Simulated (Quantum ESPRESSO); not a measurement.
# BaTiO3 (Pm-3m): modes at Γ and the response to a field, part 2 of 4

Aim: the zone-centre modes of BaTiO3 (Pm-3m).

Quantum ESPRESSO 7.5; DFT LDA, scalar-relativistic, plane waves, JTH PAW pseudopotentials.

So far. Step 2 (A probe with smearing): A gap of 1.7 eV opens on this mesh, so the crystal is taken as an insulator; the start stands at -8.4 GPa.

## (5) Zone-centre response

At q = 0 one unit cell holds all displacements; symmetry groups them into irreducible representations that are solved one by one. The response to a field gives ε∞ and the Born charges, which polar modes need.

The input, ph.in:

```
phonons
 &inputph
    prefix='x',
    outdir='./tmp',
    fildyn='g.dyn',
    tr2_ph=1.0d-18,
    epsil=.true.,
 /
0.000000000000 0.000000000000 0.000000000000
```

Command:

```console
$ OMP_NUM_THREADS=1 mpirun -n 4 ph.x -nk 4 -in ph.in > ph.out
```

The log of the run:

```text
[banners, grids, parts of the stress and lines that vanish by symmetry left out]
[banner, memory and clock lines left out]
Program PHONON v.7.5

     ./tmp/x.save/

     file Ba.upf: wavefunction(s)  5S 6S 5P 0P 5D 0D renormalized
     file Ti.upf: wavefunction(s)  4S 3P 0P 3D 0D renormalized
     file O.upf: wavefunction(s)  0S 2P 0P renormalized

     IMPORTANT: XC functional enforced from input :
     Exchange-correlation= PW
                           (   1   4   0   0   0   0   0)
     Any further DFT definition will be discarded
     Please, verify this is what you really want

     G-vector sticks info

     Check: negative core charge=   -0.000008

     negative rho (up, down):  5.155E-02 0.000E+00
     Reading collected, re-writing distributed wavefunctions in ./tmp/

     Number and degeneracy of irreps per q-point
       N         xq(1)         xq(2)         xq(3)   N irreps
       1   0.000000000   0.000000000   0.000000000       5
        3   3   3   3   3

     Calculation of q =    0.0000000   0.0000000   0.0000000

     phonons

     bravais-lattice index     =            1
     lattice parameter (alat)  =       7.4560  a.u.
     unit-cell volume          =     414.5003 (a.u.)^3
     number of atoms/cell      =            5
     number of atomic types    =            3
     kinetic-energy cut-off    =      60.0000  Ry
     charge density cut-off    =     480.0000  Ry
     convergence threshold     =      1.0E-18
     beta                      =       0.7000
     number of iterations used =            4
     Exchange-correlation= PW
                           (   1   4   0   0   0   0   0)

     celldm(1)=    7.45604  celldm(2)=    0.00000  celldm(3)=    0.00000
     celldm(4)=    0.00000  celldm(5)=    0.00000  celldm(6)=    0.00000

     crystal axes: (cart. coord. in units of alat)
               a(1) = (  1.0000  0.0000  0.0000 )
               a(2) = (  0.0000  1.0000  0.0000 )
               a(3) = (  0.0000  0.0000  1.0000 )

     reciprocal axes: (cart. coord. in units 2 pi/alat)
               b(1) = (  1.0000  0.0000  0.0000 )
               b(2) = (  0.0000  1.0000  0.0000 )
               b(3) = (  0.0000  0.0000  1.0000 )

     Atoms inside the unit cell:

     Cartesian axes

     site n.  atom      mass           positions (alat units)
        1  Ba    137.3270   tau(    1) = (    0.50000    0.50000    0.50000  )
        2  Ti     47.8670   tau(    2) = (    0.00000    0.00000    0.00000  )
        3  O      15.9990   tau(    3) = (    0.50000    0.00000    0.00000  )
        4  O      15.9990   tau(    4) = (    0.00000    0.50000    0.00000  )
        5  O      15.9990   tau(    5) = (    0.00000    0.00000    0.50000  )

     Computing dynamical matrix for
                    q = (   0.0000000   0.0000000   0.0000000 )

     49 Sym.Ops. (with q -> -q+G )

     G cutoff =  675.9244  (  73447 G-vectors)     FFT grid: ( 54, 54, 54)
     G cutoff =  337.9622  (  25821 G-vectors)  smooth grid: ( 40, 40, 40)
     number of k points=    35
                       cart. coord. in units 2pi/alat
        k(    1) = (   0.0000000   0.0000000   0.0000000), wk =   0.0039062
        k(    2) = (   0.0000000   0.0000000   0.1250000), wk =   0.0234375
        k(    3) = (   0.0000000   0.0000000   0.2500000), wk =   0.0234375
        [... further k-points left out ...]

     PseudoPot. # 1 for Ba read from file:
     ./pseudo/Ba.upf
     Pseudo is Projector augmented-wave + core cor, Zval = 10.0
     Shape of augmentation charge: SINC**2

     PseudoPot. # 2 for Ti read from file:
     ./pseudo/Ti.upf
     Pseudo is Projector augmented-wave + core cor, Zval = 12.0
     Shape of augmentation charge: BESSEL

     PseudoPot. # 3 for O  read from file:
     ./pseudo/O.upf
     Pseudo is Projector augmented-wave + core cor, Zval =  6.0
     Shape of augmentation charge: SINC**2

     Mode symmetry, O_h (m-3m)  point group:

     Electric field:
     Dielectric constant
     Born effective charges as d Force / d E

     Atomic displacements:
     There are    5 irreducible representations

     Representation     1      3 modes -  To be done

     Representation     2      3 modes -  To be done

     Representation     3      3 modes -  To be done

     Representation     4      3 modes -  To be done

     Representation     5      3 modes -  To be done

     Alpha used in Ewald sum =   2.8000

     negative rho (up, down):  5.155E-02 0.000E+00

     Electric Fields Calculation

      iter #   1   av.it.:   9.6
      thresh= 1.000E-02 alpha_mix =  0.700 |ddv_scf|^2 =  2.139E-08

      [... iterations left out ...]
      iter #   8   av.it.:  18.2
      thresh= 3.064E-10 alpha_mix =  0.700 |ddv_scf|^2 =  2.810E-19

     End of electric fields calculation

          Dielectric constant in cartesian axis

          (       6.751314454       0.000000000       0.000000000 )
          (       0.000000000       6.751314454       0.000000000 )
          (       0.000000000       0.000000000       6.751314454 )

          Effective charges (d Force / dE) in cartesian axis without acoustic sum rule applied (asr)

           atom    1  Ba    Mean Z*:        2.75613
      Ex  (        2.75613        0.00000        0.00000 )
      Ey  (        0.00000        2.75613        0.00000 )
      Ez  (        0.00000        0.00000        2.75613 )
           atom    2  Ti    Mean Z*:        7.38056
      Ex  (        7.38056        0.00000        0.00000 )
      Ey  (        0.00000        7.38056        0.00000 )
      Ez  (        0.00000        0.00000        7.38056 )
           atom    3  O     Mean Z*:       -3.37484
      Ex  (       -5.80534        0.00000        0.00000 )
      Ey  (        0.00000       -2.15959        0.00000 )
      Ez  (        0.00000        0.00000       -2.15959 )
           atom    4  O     Mean Z*:       -3.37484
      Ex  (       -2.15959        0.00000        0.00000 )
      Ey  (        0.00000       -5.80534        0.00000 )
      Ez  (        0.00000        0.00000       -2.15959 )
           atom    5  O     Mean Z*:       -3.37484
      Ex  (       -2.15959        0.00000        0.00000 )
      Ey  (        0.00000       -2.15959        0.00000 )
      Ez  (        0.00000        0.00000       -5.80534 )

          Effective charges Sum: Mean:        0.01217
              0.01217        0.00000        0.00000
              0.00000        0.01217        0.00000
              0.00000        0.00000        0.01217

          Effective charges (d Force / dE) in cartesian axis with asr applied:
           atom    1  Ba    Mean Z*:        2.75370
      E*x (        2.75370        0.00000        0.00000 )
      E*y (        0.00000        2.75370        0.00000 )
      E*z (        0.00000        0.00000        2.75370 )
           atom    2  Ti    Mean Z*:        7.37813
      E*x (        7.37813        0.00000        0.00000 )
      E*y (        0.00000        7.37813        0.00000 )
      E*z (        0.00000        0.00000        7.37813 )
           atom    3  O     Mean Z*:       -3.37728
      E*x (       -5.80777        0.00000        0.00000 )
      E*y (        0.00000       -2.16203        0.00000 )
      E*z (        0.00000        0.00000       -2.16203 )
           atom    4  O     Mean Z*:       -3.37728
      E*x (       -2.16203        0.00000        0.00000 )
      E*y (        0.00000       -5.80777        0.00000 )
      E*z (        0.00000        0.00000       -2.16203 )
           atom    5  O     Mean Z*:       -3.37728
      E*x (       -2.16203        0.00000        0.00000 )
      E*y (        0.00000       -2.16203        0.00000 )
      E*z (        0.00000        0.00000       -5.80777 )

     Representation #   1 modes #   1   2   3

     Self-consistent Calculation

      iter #   1   av.it.:   9.7
      thresh= 1.000E-02 alpha_mix =  0.700 |ddv_scf|^2 =  3.446E-07

      [... iterations left out ...]
      iter #   8   av.it.:  18.7
      thresh= 3.717E-10 alpha_mix =  0.700 |ddv_scf|^2 =  1.382E-19

     End of self-consistent calculation

     Convergence has been achieved

     Representation #   2 modes #   4   5   6

     Self-consistent Calculation

      iter #   1   av.it.:   9.9
      thresh= 1.000E-02 alpha_mix =  0.700 |ddv_scf|^2 =  9.658E-07

      [... iterations left out ...]
      iter #   9   av.it.:  17.4
      thresh= 5.211E-10 alpha_mix =  0.700 |ddv_scf|^2 =  5.371E-20

     End of self-consistent calculation

     Convergence has been achieved

     Representation #   3 modes #   7   8   9

     Self-consistent Calculation

      iter #   1   av.it.:   8.3
      thresh= 1.000E-02 alpha_mix =  0.700 |ddv_scf|^2 =  1.569E-07

      [... iterations left out ...]
      iter #   9   av.it.:  18.0
      thresh= 1.117E-10 alpha_mix =  0.700 |ddv_scf|^2 =  3.385E-20

     End of self-consistent calculation

     Convergence has been achieved

     Representation #   4 modes #  10  11  12

     Self-consistent Calculation

      iter #   1   av.it.:   9.6
      thresh= 1.000E-02 alpha_mix =  0.700 |ddv_scf|^2 =  3.771E-07

      [... iterations left out ...]
      iter #   8   av.it.:  18.4
      thresh= 3.886E-10 alpha_mix =  0.700 |ddv_scf|^2 =  1.418E-19

     End of self-consistent calculation

     Convergence has been achieved

     Representation #   5 modes #  13  14  15

     Self-consistent Calculation

      iter #   1   av.it.:   9.5
      thresh= 1.000E-02 alpha_mix =  0.700 |ddv_scf|^2 =  1.375E-07

      [... iterations left out ...]
      iter #   6   av.it.:  18.4
      thresh= 5.694E-10 alpha_mix =  0.700 |ddv_scf|^2 =  8.325E-19

     End of self-consistent calculation

     Convergence has been achieved

     Number of q in the star =    1
     List of q in the star:
          1   0.000000000   0.000000000   0.000000000

          Dielectric constant in cartesian axis

          (       6.751314454       0.000000000       0.000000000 )
          (       0.000000000       6.751314454       0.000000000 )
          (       0.000000000       0.000000000       6.751314454 )

          Effective charges (d Force / dE) in cartesian axis without acoustic sum rule applied (asr)

           atom    1  Ba    Mean Z*:        2.75613
      Ex  (        2.75613        0.00000        0.00000 )
      Ey  (        0.00000        2.75613        0.00000 )
      Ez  (        0.00000        0.00000        2.75613 )
           atom    2  Ti    Mean Z*:        7.38056
      Ex  (        7.38056        0.00000        0.00000 )
      Ey  (        0.00000        7.38056        0.00000 )
      Ez  (        0.00000        0.00000        7.38056 )
           atom    3  O     Mean Z*:       -3.37484
      Ex  (       -5.80534        0.00000        0.00000 )
      Ey  (        0.00000       -2.15959        0.00000 )
      Ez  (        0.00000        0.00000       -2.15959 )
           atom    4  O     Mean Z*:       -3.37484
      Ex  (       -2.15959        0.00000        0.00000 )
      Ey  (        0.00000       -5.80534        0.00000 )
      Ez  (        0.00000        0.00000       -2.15959 )
           atom    5  O     Mean Z*:       -3.37484
      Ex  (       -2.15959        0.00000        0.00000 )
      Ey  (        0.00000       -2.15959        0.00000 )
      Ez  (        0.00000        0.00000       -5.80534 )

          Effective charges Sum: Mean:        0.01217
              0.01217        0.00000        0.00000
              0.00000        0.01217        0.00000
              0.00000        0.00000        0.01217

          Effective charges (d Force / dE) in cartesian axis with asr applied:
           atom    1  Ba    Mean Z*:        2.75370
      E*x (        2.75370        0.00000        0.00000 )
      E*y (        0.00000        2.75370        0.00000 )
      E*z (        0.00000        0.00000        2.75370 )
           atom    2  Ti    Mean Z*:        7.37813
      E*x (        7.37813        0.00000        0.00000 )
      E*y (        0.00000        7.37813        0.00000 )
      E*z (        0.00000        0.00000        7.37813 )
           atom    3  O     Mean Z*:       -3.37728
      E*x (       -5.80777        0.00000        0.00000 )
      E*y (        0.00000       -2.16203        0.00000 )
      E*z (        0.00000        0.00000       -2.16203 )
           atom    4  O     Mean Z*:       -3.37728
      E*x (       -2.16203        0.00000        0.00000 )
      E*y (        0.00000       -5.80777        0.00000 )
      E*z (        0.00000        0.00000       -2.16203 )
           atom    5  O     Mean Z*:       -3.37728
      E*x (       -2.16203        0.00000        0.00000 )
      E*y (        0.00000       -2.16203        0.00000 )
      E*z (        0.00000        0.00000       -5.80777 )

     Diagonalizing the dynamical matrix

     q = (    0.000000000   0.000000000   0.000000000 )

 **************************************************************************
     freq (    1) =      -4.907222 [THz] =    -163.687307 [cm-1]
     freq (    2) =      -4.907222 [THz] =    -163.687307 [cm-1]
     freq (    3) =      -4.907222 [THz] =    -163.687307 [cm-1]
     freq (    4) =       0.041953 [THz] =       1.399396 [cm-1]
     freq (    5) =       0.041953 [THz] =       1.399396 [cm-1]
     freq (    6) =       0.041953 [THz] =       1.399396 [cm-1]
     freq (    7) =       5.551550 [THz] =     185.179786 [cm-1]
     freq (    8) =       5.551550 [THz] =     185.179786 [cm-1]
     freq (    9) =       5.551550 [THz] =     185.179786 [cm-1]
     freq (   10) =       8.705704 [THz] =     290.391021 [cm-1]
     freq (   11) =       8.705704 [THz] =     290.391021 [cm-1]
     freq (   12) =       8.705704 [THz] =     290.391021 [cm-1]
     freq (   13) =      14.309568 [THz] =     477.315810 [cm-1]
     freq (   14) =      14.309568 [THz] =     477.315810 [cm-1]
     freq (   15) =      14.309568 [THz] =     477.315810 [cm-1]
 **************************************************************************

     Mode symmetry, O_h (m-3m)  point group:

     freq (   1-   3) =       -163.7  [cm-1]   --> T_1u G_15  G_4- I
     freq (   4-   6) =          1.4  [cm-1]   --> T_1u G_15  G_4- I
     freq (   7-   9) =        185.2  [cm-1]   --> T_1u G_15  G_4- I
     freq (  10-  12) =        290.4  [cm-1]   --> T_2u G_25  G_5-
     freq (  13-  15) =        477.3  [cm-1]   --> T_1u G_15  G_4- I
```

Elapsed: 17 min, on 4 MPI ranks of Arm Neoverse V1, shared host.

Numbers from this step:

- miss of the charge sum rule: 0.01217 e
- largest acoustic frequency at the zone centre before the sum rule: 1.4 cm⁻¹
- highest optical zone-centre mode (no LO-TO term): 477.3 cm⁻¹
- lowest optical zone-centre mode: -163.7 cm⁻¹
- mean high-frequency dielectric constant: 6.751
- largest Born charge in size (third of the trace): 7.381 e

Born charge (rows field, columns displacement), before the sum rule (e), principal values of the symmetric part by kind of site:

| atom | atoms with these values | low | middle | high | mean |
| --- | --- | --- | --- | --- | --- |
| Ba1 | 1 | 2.76 | 2.76 | 2.76 | 2.76 |
| Ti2 | 1 | 7.38 | 7.38 | 7.38 | 7.38 |
| O3 | 3 | -5.81 | -2.16 | -2.16 | -3.37 |

In full for Ti2:

```
7.38 0.00 0.00
0.00 7.38 0.00
0.00 0.00 7.38
```

High-frequency dielectric tensor:

```
6.75 0.00 0.00
0.00 6.75 0.00
0.00 0.00 6.75
```

The acoustic modes at Γ come out as far as 1.4 cm⁻¹ from zero, where they should vanish, a small numerical error; the Born charges miss their sum rule by 0.012 e, which is good. The lowest optical mode is imaginary, 164i cm⁻¹, an instability at this level and on this k mesh.

## (6) Zone-centre analysis

A rigid shift of the crystal must cost nothing, but grids and finite bases break this; the acoustic sum rule is imposed before the matrix is diagonalised again. With Born charges the intensities follow; a static dielectric tensor has no meaning with imaginary modes.

The input, dynmat.in:

```
 &input
    fildyn='g.dyn',
    asr='simple',
    fileig='dynmat.eig',
    lperm=.true.,
 /
```

Command:

```console
$ dynmat.x -in dynmat.in > dynmat.out
```

The log of the run:

```text
[banner, memory and clock lines left out]
Program DYNMAT v.7.5

     Reading Dynamical Matrix from file g.dyn
     ...Force constants read
     ...epsilon and Z* read
     A direction for q was not specified:TO-LO splitting will be absent

     Polarizability (A^3 units)
     multiply by 0.342806 for Clausius-Mossotti correction
        28.111599    0.000000    0.000000
         0.000000   28.111599    0.000000
         0.000000    0.000000   28.111599

     IR activities are in (D/A)^2/amu units

# mode   [cm-1]    [THz]      IR
    1   -163.71   -4.9078   84.0747
    2   -163.71   -4.9078   84.0747
    3   -163.71   -4.9078   84.0747
    4     -0.00   -0.0000    0.0000
    5     -0.00   -0.0000    0.0000
    6     -0.00   -0.0000    0.0000
    7    185.17    5.5513    2.3643
    8    185.17    5.5513    2.3643
    9    185.17    5.5513    2.3643
   10    290.39    8.7055    0.0000
   11    290.39    8.7055    0.0000
   12    290.39    8.7055    0.0000
   13    477.31   14.3093    3.1940
   14    477.31   14.3093    3.1940
   15    477.31   14.3093    3.1940

Electronic dielectric permittivity tensor (relative, adimensional)
         6.751314    0.000000    0.000000
         0.000000    6.751314    0.000000
         0.000000    0.000000    6.751314

 ... with zone-center polar mode contributions
         9.632442    0.000000    0.000000
         0.000000    9.632442   -0.000000
         0.000000   -0.000000    9.632442

[end of the log left out, with the tail of the file of modes that dynmat.x writes under the same name]
```

Wall time 0.46 s (1 thread).

Unit eigenvectors of the mass-weighted matrix after the sum rule; no LO-TO term. Modes at Γ, with each element's share of the kinetic energy (negative means imaginary):

| mode | frequency (cm⁻¹) | Ba % | Ti % | O % |
| --- | --- | --- | --- | --- |
| 1 | -163.7 | 0 | 46 | 54 |
| 2 | -163.7 | 0 | 46 | 54 |
| 3 | -163.7 | 0 | 46 | 54 |
| 4 | 0.0 | 59 | 21 | 21 |
| 5 | 0.0 | 59 | 21 | 21 |
| 6 | 0.0 | 59 | 21 | 21 |
| 7 | 185.2 | 41 | 31 | 28 |
| 8 | 185.2 | 41 | 31 | 28 |
| 9 | 185.2 | 41 | 31 | 28 |
| 10 | 290.4 | 0 | 0 | 100 |
| 11 | 290.4 | 0 | 0 | 100 |
| 12 | 290.4 | 0 | 0 | 100 |
| 13 | 477.3 | 0 | 2 | 98 |
| 14 | 477.3 | 0 | 2 | 98 |
| 15 | 477.3 | 0 | 2 | 98 |

Displacements in mode 2 (-163.7 cm⁻¹), the largest set to 1:
```
Ba1  0.00  0.00  0.01
Ti2  0.04 -0.01  0.69
O3  -0.06  0.01 -0.57
O4  -0.03  0.01 -0.57
O5  -0.03  0.01 -1.00
```

Displacements in mode 8 (185.2 cm⁻¹), the largest set to 1:
```
Ba1  0.48  0.68  0.02
Ti2 -0.71 -1.00 -0.03
O3  -0.65 -0.97 -0.03
O4  -0.69 -0.91 -0.03
O5  -0.69 -0.97 -0.03
```

Degenerate modes summed, no LO-TO term; imaginary modes left out. Lines of the infrared spectrum (strongest = 100):

| position (cm⁻¹) | lines merged | IR intensity, relative |
| --- | --- | --- |
| 185 | 3 | 74 |
| 290 | 3 | 0.0 |
| 477 | 3 | 100 |

The rule moves no optical mode by more than 0.1 cm⁻¹.

## (7) The LO-TO splitting (1 0 0)

A longitudinal polar mode sets up a macroscopic field that stiffens it; the term hangs on the direction from which q goes to zero.

The input, dynmat.in:

```
 &input
    fildyn='g.dyn',
    asr='simple',
    fileig='dynmat.eig',
    q(1)=1.0,
    q(2)=0.0,
    q(3)=0.0,
 /
```

Command:

```console
$ dynmat.x -in dynmat.in > dynmat.out
```

The log of the run:

```text
[banner, memory and clock lines left out]
Program DYNMAT v.7.5

     Reading Dynamical Matrix from file g.dyn
     ...Force constants read
     ...epsilon and Z* read

     Polarizability (A^3 units)
     multiply by 0.342806 for Clausius-Mossotti correction
        28.111599    0.000000    0.000000
         0.000000   28.111599    0.000000
         0.000000    0.000000   28.111599

     IR activities are in (D/A)^2/amu units

# mode   [cm-1]    [THz]      IR
    1   -163.71   -4.9078   84.0747
    2   -163.71   -4.9078   84.0747
    3     -0.00   -0.0000    0.0000
    4     -0.00   -0.0000    0.0000
    5      0.00    0.0000    0.0000
    6    179.82    5.3910    0.0587
    7    185.17    5.5513    2.3643
    8    185.17    5.5513    2.3643
    9    290.39    8.7055    0.0000
   10    290.39    8.7055    0.0000
   11    290.39    8.7055    0.0000
   12    457.77   13.7235    3.3914
   13    477.31   14.3093    3.1940
   14    477.31   14.3093    3.1940
   15    674.11   20.2094   86.1829

[end of the log left out, with the tail of the file of modes that dynmat.x writes under the same name]
```

The job ended after 0.46 s (1 thread).

Read from the output:

```
highest mode moved by the LO-TO term : 674.1 cm⁻¹
```

Zone-centre frequencies as printed; negative means imaginary. Modes:

| mode | frequency (cm⁻¹) |
| --- | --- |
| 1 | -163.7 |
| 2 | -163.7 |
| 3 | 0 |
| 4 | 0 |
| 5 | 0 |
| 6 | 179.8 |
| 7 | 185.2 |
| 8 | 185.2 |
| 9 | 290.4 |
| 10 | 290.4 |
| 11 | 290.4 |
| 12 | 457.8 |
| 13 | 477.3 |
| 14 | 477.3 |
| 15 | 674.1 |

The field moves 3 modes; the highest of them now lies at 674 cm⁻¹, where the highest that moved away lay at 477.

(Continued in part 3 of 4.)

[Host names and launcher messages were left out of these logs when they were recorded.]

[Logs are printed without paths, hosts, clocks, repeated set-up lines and the standing remarks that a program may print on its own settings, such as how far it seeks lower states.]

[Hosts, paths, dates, database ids (printed as entryN), source tags and the programs' standing remarks are cut or masked in the printed files.]
